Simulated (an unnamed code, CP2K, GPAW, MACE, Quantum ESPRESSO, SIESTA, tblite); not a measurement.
**SIESTA on CsCl-type VRu, displaced supercell (54 atoms): settings against a plane-wave reference**

Aim: run CsCl-type VRu, displaced supercell (54 atoms) in SIESTA and see how near its forces come to a plane-wave reference.

Main program and level: SIESTA 5.4.2; the method is named at each step.

## (1) Starting point

The cell holds 54 atoms: 27 V and 27 Ru. Its edges and angles: a = 8.970 Å, b = 8.970 Å, c = 8.970 Å, α = 90.0°, β = 90.0°, γ = 90.0°. It derives from VRu (CsCl-type), repeated 3×3×3. CsCl-type VRu (a = 2.99 Å), 3 x 3 x 3 conventional cells; every coordinate displaced by a Gaussian of 0.02 Å. Then every atom was moved at random, 0.05 Å r.m.s. a Cartesian component.

The yardstick, on the same geometry:

```
method                 : Kohn-Sham DFT, PBE, SSSP efficiency 1.3.0 pseudopotentials, plane waves (Quantum ESPRESSO 7.5); sssp-pbe-1.3.0-efficiency, cutoffs 45/360 Ry, Γ point
r.m.s. force component : 0.5492 eV/Å
longest force          : 2.035 eV/Å
pressure               : 5.054 GPa
time                   : 1.8 min on 4 MPI ranks of Arm Neoverse V2, shared host
CPU time               : 7.1 min
```

## (2) PBE, DZP, shift 0.01 Ry, mesh 500 Ry

Method: Kohn-Sham DFT, PBE, PseudoDojo 0.4.1 norm-conserving pseudopotentials (converted to PSML), numerical atomic orbitals (DZP), diagonalisation.

The .psml files are PseudoDojo norm-conserving potentials that we converted to this format, checked against plane waves on the same files for H, C, O, Si, Ge and Ca alone.

input.fdf

```
SystemLabel cell
NumberOfAtoms 54
NumberOfSpecies 2
%block ChemicalSpeciesLabel
  1 23 V
  2 44 Ru
%endblock ChemicalSpeciesLabel
LatticeConstant 1.0 Ang
%block LatticeVectors
  8.97000 0.00000 0.00000
  0.00000 8.97000 0.00000
  0.00000 0.00000 8.97000
%endblock LatticeVectors
PAO.BasisSize DZP
PAO.EnergyShift 0.01 Ry
XC.Functional GGA
XC.Authors PBE
MeshCutoff 500 Ry
%block kgrid_Monkhorst_Pack
  1 0 0 0.0
  0 1 0 0.0
  0 0 1 0.0
%endblock kgrid_Monkhorst_Pack
SolutionMethod diagon
OccupationFunction FD
ElectronicTemperature 580 K
SCF.Mixer.Method Pulay
SCF.Mixer.Weight 0.05
SCF.Mixer.History 8
SCF.Mix Hamiltonian
MaxSCFIterations 300
SCF.DM.Tolerance 1e-04
SCF.H.Tolerance 1.0e-3 eV
WriteForces T
Write.HirshfeldPop T
Write.VoronoiPop T
Write.DM F
Write.H F
XML.Write F
AtomicCoordinatesFormat Fractional
%block AtomicCoordinatesAndAtomicSpecies
  0.99768 0.00534 0.00619 1
  0.17504 0.15985 0.17595 2
  0.00681 0.99484 0.32963 1
  0.15971 0.16767 0.51197 2
  0.00008 0.98806 0.66752 1
  0.16270 0.15336 0.82736 2
  0.99859 0.33856 0.99186 1
  0.16538 0.49897 0.16279 2
  0.00224 0.33077 0.34173 1
  0.16711 0.50276 0.48684 2
  0.99796 0.32411 0.67330 1
  0.17035 0.51009 0.84180 2
  0.99102 0.67475 0.99015 1
  0.15677 0.84154 0.17684 2
  0.99379 0.66790 0.32472 1
  0.16634 0.83034 0.49958 2
  0.99750 0.67213 0.66081 1
  0.16198 0.84209 0.83871 2
  0.34319 0.99906 0.01200 1
  0.50334 0.16714 0.17186 2
  0.34294 0.99701 0.34018 1
  0.49839 0.16715 0.50256 2
  0.34016 0.99223 0.66399 1
  0.50196 0.16509 0.84575 2
  0.33632 0.32793 0.00757 1
  0.49780 0.50143 0.17378 2
  0.32627 0.33141 0.33359 1
  0.49941 0.50215 0.49309 2
  0.33295 0.33273 0.67108 1
  0.50815 0.49825 0.83697 2
  0.32692 0.67172 0.98762 1
  0.49824 0.83967 0.16911 2
  0.33434 0.66188 0.33394 1
  0.51013 0.82941 0.50702 2
  0.33460 0.67254 0.66723 1
  0.49458 0.83308 0.83912 2
  0.67006 0.01035 0.00381 1
  0.83568 0.17167 0.16645 2
  0.65897 0.99523 0.32670 1
  0.83317 0.16539 0.49897 2
  0.67468 0.00766 0.66417 1
  0.83573 0.16388 0.83766 2
  0.67056 0.32484 0.00842 1
  0.83595 0.49133 0.16225 2
  0.66664 0.33507 0.33648 1
  0.84007 0.50817 0.51650 2
  0.66438 0.32403 0.67645 1
  0.83272 0.50748 0.82976 2
  0.66345 0.66602 0.99844 1
  0.83381 0.82216 0.17446 2
  0.66083 0.66600 0.32925 1
  0.84125 0.83019 0.50727 2
  0.65282 0.66989 0.67138 1
  0.82612 0.82613 0.84035 2
%endblock AtomicCoordinatesAndAtomicSpecies
```

Command:

```bash
OMP_NUM_THREADS=1 mpirun -np 2 siesta < input.fdf > output.txt
```

The program printed:

```text
Version         : 5.4.2
reinit: System Name:
reinit: System Label: cell
initatom: Reading input for the pseudopotentials and atomic orbitals ----------
Species number:   1 Atomic number:   23 Label: V
Species number:   2 Atomic number:   44 Label: Ru
Ground state valence configuration (from tables):   4s02  4p00  3d03  4f00
Ground state valence configuration (from tables):   5s01  5p00  4d07  4f00
---- Processing specs for species: V
GGA--PBE XC_GGA_X_PBE--XC_GGA_C_PBE pb
Semicore shell(s) with  8 electrons included in the valence for V
---- Processing specs for species: Ru
GGA--PBE XC_GGA_X_PBE--XC_GGA_C_PBE pb
Semicore shell(s) with  8 electrons included in the valence for Ru
Semicore shell(s): 3s 3p
Fallback to non-perturbative polarization scheme for V
Please see the manual if this is not desired in principle
Semicore shell(s): 4s 4p
Fallback to non-perturbative polarization scheme for Ru
Please see the manual if this is not desired in principle
V pseudopotential only contains V_ls up to l=2 -- lmxkb reset.
Ru pseudopotential only contains V_ls up to l=2 -- lmxkb reset.
Using PAO.SplitTailNorm
%block ChemicalSpeciesLabel
    1   23 V                       # Species index, atomic number, species label
    2   44 Ru                      # Species index, atomic number, species label
%endblock ChemicalSpeciesLabel
%block PAO.Basis                 # Define Basis set
V                     5                    # Species label, number of l-shells
 n=3   0   1                         # n, l, Nzeta
   2.705
   1.000
 n=4   0   2                         # n, l, Nzeta
   7.341      5.463
   1.000      1.000
 n=3   1   1                         # n, l, Nzeta
   3.021
   1.000
 n=4   1   1                         # n, l, Nzeta
   7.341
   1.000
 n=3   2   2                         # n, l, Nzeta
   4.839      3.154
   1.000      1.000
Ru                    5                    # Species label, number of l-shells
 n=4   0   1                         # n, l, Nzeta
[...]
n=5   0   2                         # n, l, Nzeta
   7.474      5.557
   1.000      1.000
 n=4   1   1                         # n, l, Nzeta
[...]
1.000
 n=5   1   1                         # n, l, Nzeta
   7.474
   1.000
 n=4   2   2                         # n, l, Nzeta
   5.027      3.370
   1.000      1.000
%endblock PAO.Basis
coor:   Atomic-coordinates input format  =     Fractional
siesta: System type = bulk
initatomlists: Number of atoms, orbitals, and projectors:     54  1026   972
siesta: ******************** Simulation parameters ****************************
Total number of electrons:   783.000000
Total ionic charge:   783.000000
 Kpoints in:            1 . Kpoints trimmed:            1
siesta: k-grid: Number of k-points = 1
siesta: k-points from Monkhorst-Pack grid
siesta: k-cutoff (effective) =     4.485 Ang
siesta: k-point supercell and displacements
siesta: k-grid:     1     0     0      0.000
siesta: k-grid:     0     1     0      0.000
siesta: k-grid:     0     0     1      0.000
                     ====================================
                        Single-point calculation
                     ====================================
outcell: Unit cell vectors (Ang):
        8.970000    0.000000    0.000000
        0.000000    8.970000    0.000000
        0.000000    0.000000    8.970000
outcell: Cell vector modules (Ang)   :    8.970000    8.970000    8.970000
outcell: Cell angles (23,13,12) (deg):     90.0000     90.0000     90.0000
outcell: Cell volume (Ang**3)        :    721.7343
Gamma-point calculation with multiply-connected orbital pairs
Gamma-point calculation with multiply-connected orbital pairs
Folding of H and S implicitly performed
Folding of H and S implicitly performed
new_DM -- step:     1
Initializing Density Matrix...
Attempting to read DM from file... Failed...
DM filled with atomic data:
InitMesh: MESH = 128 x 128 x 128 = 2097152
InitMesh: Mesh cutoff (required, used) =   500.000   562.778 Ry
stepf: Fermi-Dirac step function
        iscf     Eharris(eV)        E_KS(eV)     FreeEng(eV)     dDmax    Ef(eV) dHmax(eV)
   scf:    1  -127027.609639  -128135.105473  -128135.655701  0.972483 -2.756958 19.465642
   scf:    2  -128470.346668  -128334.363831  -128334.914298  0.284883 -2.776446 13.212435
   scf:    3  -128448.508931  -128409.465393  -128410.020136  0.222352 -2.928004  8.155379
   scf:    4  -128433.222155  -128422.907995  -128423.479650  0.108915 -3.069493  6.710223
   scf:    5  -128478.054845  -128458.390209  -128459.068375  0.261260 -3.990779  5.265008
   scf:    6  -128467.080575  -128464.439368  -128465.165621  0.086531 -4.307422  2.222097
[...]
scf:   23  -128465.502104  -128465.502114  -128466.258729  0.000074 -4.488361  0.001732
   scf:   24  -128465.502141  -128465.502128  -128466.258734  0.000050 -4.488629  0.001573
   scf:   25  -128465.502155  -128465.502142  -128466.258736  0.000036 -4.488677  0.000978
SCF Convergence by DM+H criterion
max |DM_out - DM_in|         :     0.0000360424
max |H_out - H_in|      (eV) :     0.0009782462
SCF cycle converged after 25 iterations
Using DM_out to compute the final energy and forces
siesta: E_KS(eV) =          -128465.5021
siesta: E_KS - E_eggbox =   -128465.5021
siesta: Atomic forces (eV/Ang):
     1   -0.251061   -0.214759   -0.148459
     2   -0.376294    0.836951   -0.630107
     3   -1.180359    0.866729    0.735485
     4    0.656401   -0.354653   -0.570909
     5   -0.396842    0.371225   -0.165522
     6    0.910871    1.010401    1.293583
[...]
52   -1.049696    0.513576   -0.482097
    53    0.357647   -0.208862   -0.409636
    54    0.009320    1.070058   -0.216558
----------------------------------------
   Tot    0.027161   -0.010152    0.016079
----------------------------------------
   Max    1.648113
   Res    0.588923    sqrt( Sum f_i^2 / 3N )
----------------------------------------
   Max    1.648113    constrained
Stress tensor Voigt[x,y,z,yz,xz,xy] (kbar):      -26.02      -32.61      -33.72       -0.40       -2.45       -0.29
(Free)E + p*V (eV/cell)  -128452.3910
Target enthalpy (eV/cell)  -128466.2587
siesta: Program's energy decomposition (eV):
siesta: Ebs     =    -25341.135989
siesta: Eions   =    195455.953935
siesta: Ena     =     33621.020853
siesta: Ekin    =     46196.096231
siesta: Enl     =      6158.289999
siesta: DEna    =      1893.915693
siesta: DUscf   =        62.508043
siesta: Ex      =    -19634.607346
siesta: Ec      =     -1306.771681
siesta: Exc     =    -20941.379026
siesta: Eharris =   -128465.502155
siesta: Etot    =   -128465.502142
siesta: FreeEng =   -128466.258736
siesta: Final energy (eV):
siesta:  Band Struct. =  -25341.135989
siesta:       Kinetic =   46196.096231
siesta:       Hartree =   21042.111963
siesta:         Exch. =  -19634.607346
siesta:         Corr. =   -1306.771681
siesta:   Exch.-corr. =  -20941.379026
siesta:  Ion-electron =  -94843.460622
siesta:       Ion-ion =  -79918.870688
siesta:         Total = -128465.502142
siesta:         Fermi =      -4.488677
siesta: Stress tensor (static) (eV/Ang**3):
siesta:    -0.016238   -0.000181   -0.001531
siesta:    -0.000181   -0.020357   -0.000248
siesta:    -0.001531   -0.000248   -0.021049
siesta: Cell volume =        721.734273 Ang**3
siesta: Pressure (static):
siesta:                Solid            Molecule  Units
siesta:           0.00020927          0.00005669  Ry/Bohr**3
siesta:           0.01921443          0.00520518  eV/Ang**3
siesta:          30.78490545          8.33961340  kBar
    Orbital volume contribution        =          49.545887 eV
    (Free)E + p_basis*V_orbitals       =     -128416.712849 eV
    (Free)Eharris+ p_basis*V_orbitals  =     -128416.712862 eV
Hirshfeld Atomic Populations:
Atom #   charge [q] valence [e]  Species
     1    -0.115943   13.115943  V
     2     0.117120   15.882880  Ru
     3    -0.114824   13.114824  V
     4     0.113385   15.886615  Ru
     5    -0.116226   13.116226  V
     6     0.104968   15.895032  Ru
     7    -0.114501   13.114501  V
     8     0.111194   15.888806  Ru
     9    -0.114703   13.114703  V
    10     0.113530   15.886470  Ru
    11    -0.114660   13.114660  V
    12     0.116115   15.883885  Ru
[...]
--------------------
 Total     0.000038
Voronoi Atomic Populations:
Atom #   charge [q] valence [e]  Species
[...]
49    -0.136330   13.136330  V
    50     0.139832   15.860168  Ru
    51    -0.131239   13.131239  V
    52     0.127683   15.872317  Ru
    53    -0.138340   13.138340  V
    54     0.136445   15.863555  Ru
--------------------
 Total     0.000038
```

Banners, paths, timers and routine set-up lines are dropped from the logs unmarked, and long logs keep their key lines alone; longer cuts are marked.

Compared with the plane-wave run:

```
r.m.s. force component                  : 0.5889 eV/Å
r.m.s. difference of force components   : 50.97 meV/Å
longest difference of force vectors     : 213.1 meV/Å
force difference over r.m.s. force      : 9.281 %
slope of forces against the reference's : 1.071
correlation of force components         : 0.9984
pressure                                : 3.079 GPa
pressure difference                     : -1.975 GPa
```

Length of the force difference by element (eV/Å):

| element | atoms | mean | most |
| --- | --- | --- | --- |
| Ru | 27 | 0.084 | 0.21 |
| V | 27 | 0.068 | 0.21 |

The surroundings of Ru14, picked at random, nearest first, numbered as they follow in the input and with coordinates relative to it.

| atom | x | y | z | distance (Å) | bonds | Hirshfeld charge (e) | Fx | Fy | Fz (eV/Å) |
| --- | --- | --- | --- | --- | --- | --- | --- | --- | --- |
| Ru14 | 0.00 | 0.00 | 0.00 | 0.00 | 14 | 0.11 | 1.44 | -1.37 | -1.05 |
| V3 | -1.35 | 1.38 | 1.37 | 2.36 | 14 | -0.11 | -1.18 | 0.87 | 0.74 |
| V15 | -1.46 | -1.56 | 1.33 | 2.51 | 14 | -0.12 | -0.01 | -0.80 | 0.01 |
| V1 | -1.43 | 1.47 | -1.53 | 2.56 | 14 | -0.12 | -0.25 | -0.21 | -0.15 |
| V21 | 1.67 | 1.39 | 1.47 | 2.62 | 14 | -0.11 | -0.79 | 0.06 | 0.14 |
| V19 | 1.67 | 1.41 | -1.48 | 2.64 | 14 | -0.11 | -1.14 | -0.14 | -0.99 |
| V33 | 1.59 | -1.61 | 1.41 | 2.67 | 14 | -0.12 | -0.10 | 0.73 | -0.25 |
| V13 | -1.49 | -1.50 | -1.67 | 2.69 | 14 | -0.12 | 0.90 | -0.19 | 0.57 |
| V31 | 1.53 | -1.52 | -1.70 | 2.74 | 14 | -0.11 | 0.38 | -0.50 | 0.99 |
| Ru2 | 0.16 | 2.86 | -0.01 | 2.86 | 14 | 0.12 | -0.38 | 0.84 | -0.63 |
| Ru16 | 0.09 | -0.10 | 2.89 | 2.90 | 14 | 0.12 | 0.45 | 0.37 | 0.05 |
| Ru50 | -2.90 | -0.17 | -0.02 | 2.90 | 14 | 0.12 | -0.52 | 0.80 | -0.28 |
| Ru18 | 0.05 | 0.00 | -3.03 | 3.03 | 14 | 0.12 | 0.14 | -0.45 | 0.13 |
| Ru32 | 3.06 | -0.02 | -0.07 | 3.06 | 14 | 0.12 | -0.08 | -0.76 | -0.25 |
| Ru8 | 0.08 | -3.07 | -0.13 | 3.08 | 14 | 0.11 | -0.08 | 0.05 | 0.52 |

Forces lie 9.3 % from the reference's.

## (3) PBE, SZP, shift 0.01 Ry, mesh 500 Ry

Method: Kohn-Sham DFT, PBE, PseudoDojo 0.4.1 norm-conserving pseudopotentials (converted to PSML), numerical atomic orbitals (SZP), diagonalisation.

input.fdf: that of step 2 with these lines changed.

```diff
@@ -13,3 +13,3 @@
 %endblock LatticeVectors
-PAO.BasisSize DZP
+PAO.BasisSize SZP
 PAO.EnergyShift 0.01 Ry
```

The program printed:

```text
Version         : 5.4.2
reinit: System Name:
reinit: System Label: cell
initatom: Reading input for the pseudopotentials and atomic orbitals ----------
Species number:   1 Atomic number:   23 Label: V
Species number:   2 Atomic number:   44 Label: Ru
Ground state valence configuration (from tables):   4s02  4p00  3d03  4f00
[... lines left out ...]
        iscf     Eharris(eV)        E_KS(eV)     FreeEng(eV)     dDmax    Ef(eV) dHmax(eV)
[... lines left out ...]
SCF Convergence by DM+H criterion
[... lines left out ...]
SCF cycle converged after 25 iterations
[... lines left out ...]
   Max    1.493340
[... lines left out ...]
   Max    1.493340    constrained
Stress tensor Voigt[x,y,z,yz,xz,xy] (kbar):     -103.58     -110.32     -111.62       -0.33       -2.25       -0.26
[... lines left out ...]
siesta: FreeEng =   -128450.771382
[... lines left out ...]
siesta:         Fermi =      -4.172088
[... lines left out ...]
siesta:           0.00073762          0.00058656  Ry/Bohr**3
siesta:           0.06772518          0.05385557  eV/Ang**3
siesta:         108.50769833         86.28613400  kBar
    Orbital volume contribution        =          41.088272 eV
    (Free)E + p_basis*V_orbitals       =     -128409.683111 eV
    (Free)Eharris+ p_basis*V_orbitals  =     -128409.683123 eV
Hirshfeld Atomic Populations:
Atom #   charge [q] valence [e]  Species
     1    -0.107042   13.107042  V
     2     0.107860   15.892140  Ru
     3    -0.106096   13.106096  V
     4     0.104333   15.895667  Ru
     5    -0.107298   13.107298  V
     6     0.095983   15.904017  Ru
[...]
--------------------
 Total     0.000060
Voronoi Atomic Populations:
Atom #   charge [q] valence [e]  Species
[...]
51    -0.110131   13.110131  V
    52     0.107068   15.892932  Ru
    53    -0.117377   13.117377  V
    54     0.115425   15.884575  Ru
--------------------
 Total     0.000060
```

Numbers from this run, and their distance from the reference:

```yaml
r_m_s_force_component: 0.5619 eV/Å
r_m_s_difference_of_force_components: 64.58 meV/Å
longest_difference_of_force_vectors: 212.7 meV/Å
force_difference_over_r_m_s_force: 11.76 %
slope_of_forces_against_the_reference_s: 1.016
correlation_of_force_components: 0.9935
pressure: 10.85 GPa
pressure_difference: 5.797 GPa
```

This is a coarse setting, run to see what it loses.

Against the first run (9.3 %), the force difference from the reference is 12 %, with 702 basis functions against 1026: the smaller basis costs accuracy.

## (4) The ladder

Differences are against the plane-wave reference, forces as r.m.s. over components; share is that over the reference's r.m.s. force, slope the least-squares factor from reference forces to these. Total energies of different programs have different zeros and aren't compared.

| run | Δ force, r.m.s. (meV/Å) | share (%) | slope | Δ pressure (GPa) | cores | CPU time | memory (GiB) |
| --- | --- | --- | --- | --- | --- | --- | --- |
| reference | - | - | - | - | 4 | 7.1 min | 1.9 |
| SIESTA PBE, DZP, shift 0.01 Ry, mesh 500 Ry | 51.0 | 9.28 | 1.071 | -1.98 | 2 | - | - |
| SIESTA PBE, SZP, shift 0.01 Ry, mesh 500 Ry (coarse) | 64.6 | 11.8 | 1.016 | 5.80 | 2 | - | - |

Rows marked coarse were listed beforehand as settings not expected to be converged; some can still land near the reference.

CPU time is summed over cores on a shared host, where runs went side by side, so it is rough. Memory under MPI is the largest rank's times the ranks.

## (5) What came out

| Item | Value |
| --- | --- |
| nearest in forces | SIESTA PBE, DZP, shift 0.01 Ry, mesh 500 Ry, 9.3 % |

**Reading.** The PBE run in local orbitals, coarse settings apart, differs by 9.3 % (SIESTA PBE, DZP, shift 0.01 Ry, mesh 500 Ry); basis, grid and potentials can all enter. Runs with settings chosen to be coarse differ by 12 % (SIESTA PBE, SZP, shift 0.01 Ry, mesh 500 Ry), their programs' other errors included. In pressure, SIESTA PBE, SZP, shift 0.01 Ry, mesh 500 Ry misses by +5.8 GPa, at the same functional. The reference's pressure holds the uncorrected Pulay stress of its 45 Ry basis, so small pressure differences, and their order, may be the reference's own error. The electron count is odd in these runs, and they have no spin polarisation, so the unpaired electron is spread evenly over both spins. The reference's pressure of 5.1 GPa belongs to a cell and atoms that aren't relaxed at this level. The electronic-structure runs sample only Γ, in a cell whose shortest periodic width is 9 Å, which is coarse for a cell with partly filled levels.

[Also dropped from logs without a mark: logging warnings of Python, and SIESTA's first energy breakdown and zero terms.]

[Logs are printed without paths, hosts, clocks, repeated set-up lines and the standing remarks that a program may print on its own settings, such as how far it seeks lower states.]

[Hosts, paths, dates, database ids (printed as entryN), source tags and the programs' standing remarks are cut or masked in the printed files.]
